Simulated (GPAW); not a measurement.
**RbCl (Pm-3m): G0W0 on several meshes in GPAW**

Wanted: mesh dependence and cost of G0W0 for RbCl (Pm-3m).

Method: LDA and many-body steps on it, plane waves, in GPAW 26.7.0.

This is a report of a sequence of runs, with most program output left out.

**1. The starting structure**

Symmetry: Pm-3m, No. 221, cubic system. The conventional cell has a = 3.936 Å, b = 3.936 Å, c = 3.936 Å, α = 90.00°, β = 90.00°, γ = 90.00°. Rb has 8 Cl at 3.41 Å nearest. Nearest to Cl lie 8 Rb at 3.41 Å. Farther neighbours and most contacts between anions are not listed.

Structure file:

```
Rb Cl
1.0
     3.93597    0.00000    0.00000
     0.00000    3.93597    0.00000
     0.00000    0.00000    3.93597
Rb Cl
1 1
Direct
  0.00000 0.00000 0.00000
  0.50000 0.50000 0.50000
```

The cell and positions are those that the Materials Project relaxed with its own functionals (PBE, PBE+U or r2SCAN), kept fixed. This is not the form that RbCl usually takes at ambient conditions.

**2. Empty states on the mesh, 4×4×4 mesh, 401 bands**

This step: GPAW 26.7.0; DFT, LDA, plane waves, PAW.

The sums over transitions need many empty states on a uniform mesh; this step solves for them.

Input file run.py:

```python
import json
import numpy as np
from gpaw.mpi import world
from gpaw import GPAW

calc = GPAW('gs.gpw').fixed_density(kpts={'size': (4, 4, 4), 'gamma': True},
    parallel={'domain': 1, 'band': 1},
    txt='nscf.txt')
calc.diagonalize_full_hamiltonian(nbands=401)
calc.write('full.gpw', mode='all')
res = {}
kpts = calc.get_ibz_k_points()
res['kpts'] = kpts
res['eigenvalues'] = [calc.get_eigenvalues(kpt=k) for k in range(len(kpts))]
res['n_electrons'] = calc.get_number_of_electrons()

if world.rank == 0:
    with open('result.json', 'w') as f:
        json.dump(res, f, default=lambda x: x.tolist())
```

Run with:

```console
$ mpirun -n 4 gpaw python run.py
```

Elapsed: 13 s, on 4 MPI ranks of Arm Neoverse V1, shared host; peak memory 1.2 GiB.

Numbers from this step:

```
gap                                                           : 4.527 eV
k of the valence top                                          : 0.5, 0.5, 0
k of the conduction bottom                                    : 0, 0, 0
least direct gap                                              : 4.624 eV
k points computed                                             : 10
lowest point of the top converged band, above the valence top : 191.7116 eV
```

On this mesh the gap is 4.527 eV.

**3. 4×4×4**

Now the one-shot GW correction: screening in the RPA, then the self-energy of the levels asked for.

This step: G0W0 on LDA, plane waves, PAW.

Input file run.py:

```python
import json
import numpy as np
from gpaw.mpi import world
from gpaw.response.g0w0 import G0W0

gw = G0W0('full.gpw',
    filename='gw',
    kpts=[0, 7],
    bands=(6, 10),
    ecut=60,
    nbands=64,
    integrate_gamma='WS',
    ppa=True)
gw.calculate()
res = {mode: {k: v for k, v in r.items() if k != 'sigma_eskwn'}
       for mode, r in gw.all_results.items()}

if world.rank == 0:
    with open('result.json', 'w') as f:
        json.dump(res, f, default=lambda x: x.tolist())
```

Run with:

```console
$ mpirun -n 4 gpaw python run.py
```

Wall time 11 s (4 MPI ranks); peak memory 0.96 GiB; 43 s of CPU time.

This step gave:

| Property | Result |
| --- | --- |
| G0W0 gap on the points computed | 7.141 eV |
| least direct G0W0 gap on the computed points | 7.239 eV |
| Z at the valence top | 0.7993 |
| Z at the conduction bottom | 0.8688 |
| starting gap on the mesh | 4.527 eV |
| k of the valence top | 0.5, 0.5, 0 |
| k of the conduction bottom | 0, 0, 0 |

The gap on the mesh goes from 4.53 eV to 7.14 eV, a correction of +2.61 eV.

**4. Empty states on the mesh, 6×6×6 mesh, 74 bands**

This step: DFT, LDA, plane waves, PAW.

Input file run.py:

```python
import json
import numpy as np
from gpaw.mpi import world
from gpaw import GPAW

calc = GPAW('gs.gpw').fixed_density(kpts={'size': (6, 6, 6), 'gamma': True},
    nbands=86,
    convergence={'bands': 74},
    txt='nscf.txt')
calc.write('full.gpw', mode='all')
res = {}
kpts = calc.get_ibz_k_points()
res['kpts'] = kpts
res['eigenvalues'] = [calc.get_eigenvalues(kpt=k) for k in range(len(kpts))]
res['n_electrons'] = calc.get_number_of_electrons()

if world.rank == 0:
    with open('result.json', 'w') as f:
        json.dump(res, f, default=lambda x: x.tolist())
```

Run with:

```console
$ mpirun -n 4 gpaw python run.py
```

It took 15 s on 4 MPI ranks; peak memory 0.66 GiB.

Numbers from this step:

* gap: 4.527 eV
* k of the valence top: 0.5, 0.5, 0
* k of the conduction bottom: 0, 0, 0
* least direct gap: 4.624 eV
* k points computed: 20
* lowest point of the top converged band, above the valence top: 54.4163 eV

On this mesh the gap is 4.527 eV.

**5. 6×6×6**

This step: G0W0 on LDA, plane waves, PAW.

Input file run.py:

```python
import json
import numpy as np
from gpaw.mpi import world
from gpaw.response.g0w0 import G0W0

gw = G0W0('full.gpw',
    filename='gw',
    kpts=[0, 16],
    bands=(6, 10),
    ecut=60,
    nbands=64,
    integrate_gamma='WS',
    ppa=True)
gw.calculate()
res = {mode: {k: v for k, v in r.items() if k != 'sigma_eskwn'}
       for mode, r in gw.all_results.items()}

if world.rank == 0:
    with open('result.json', 'w') as f:
        json.dump(res, f, default=lambda x: x.tolist())
```

Run with:

```console
$ mpirun -n 4 gpaw python run.py
```

The job ended after 36 s (4 MPI ranks; peak memory 1.2 GiB).

Numbers from this step:

```yaml
g0w0_gap_on_the_points_computed: 7.132 eV
least_direct_g0w0_gap_on_the_computed_points: 7.229 eV
z_at_the_valence_top: 0.7981
z_at_the_conduction_bottom: 0.8691
starting_gap_on_the_mesh: 4.527 eV
k_of_the_valence_top: 0.5, 0.5, 0
k_of_the_conduction_bottom: 0, 0, 0
```

Against G0W0 in GPAW (4×4×4 mesh, 64 bands, screening to 60 eV, Godby-Needs plasmon pole), the gap moves by −0.008 eV.

**6. Side by side**

Times are wall times on 4 MPI ranks of Arm Neoverse V1, shared host, good to a factor of about two.

| run | mesh | bands | screening cutoff (eV) | DFT gap (eV) | gap on the mesh (eV) | direct (eV) | time |
| --- | --- | --- | --- | --- | --- | --- | --- |
| 4×4×4 | 4×4×4 | 64 | 60 | 4.527 | 7.141 | 7.239 | 11 s |
| 6×6×6 | 6×6×6 | 64 | 60 | 4.527 | 7.132 | 7.229 | 36 s |

**7. Results**

```yaml
4x4x4: 7.141 eV
6x6x6: 7.132 eV
known_limits: not at the basis limit; no spin-orbit coupling; coarse k mesh
```

What this shows: 6×6×6: −0.008 eV against 4×4×4. Bands and cutoff are finite, so the gap is not at the basis limit. The miss can reach some tenths of an eV and take either sign; the mesh is an error of its own. These stock PAW sets were not made for GW. In the G0W0 runs levels were corrected at 2 k points alone, so a gap called «on the mesh» is the least over those, and an edge elsewhere would be missed. The 4×4×4 mesh is coarse for this cell, which bears on the long-range parts of exchange and screening. The many-body steps are scalar-relativistic: spin-orbit coupling is not in them.

[Paths, hosts, dates, memory and timing lines, banners, echoed tables and standing remarks are left out of the program output.]

[Logs are printed without paths, hosts, clocks, repeated set-up lines and the standing remarks that a program may print on its own settings, such as how far it seeks lower states.]

[Runs of the session that timed out or met a known fault of the program may be left out.]

[Hosts, paths, dates, database ids (printed as entryN), source tags and the programs' standing remarks are cut or masked in the printed files.]
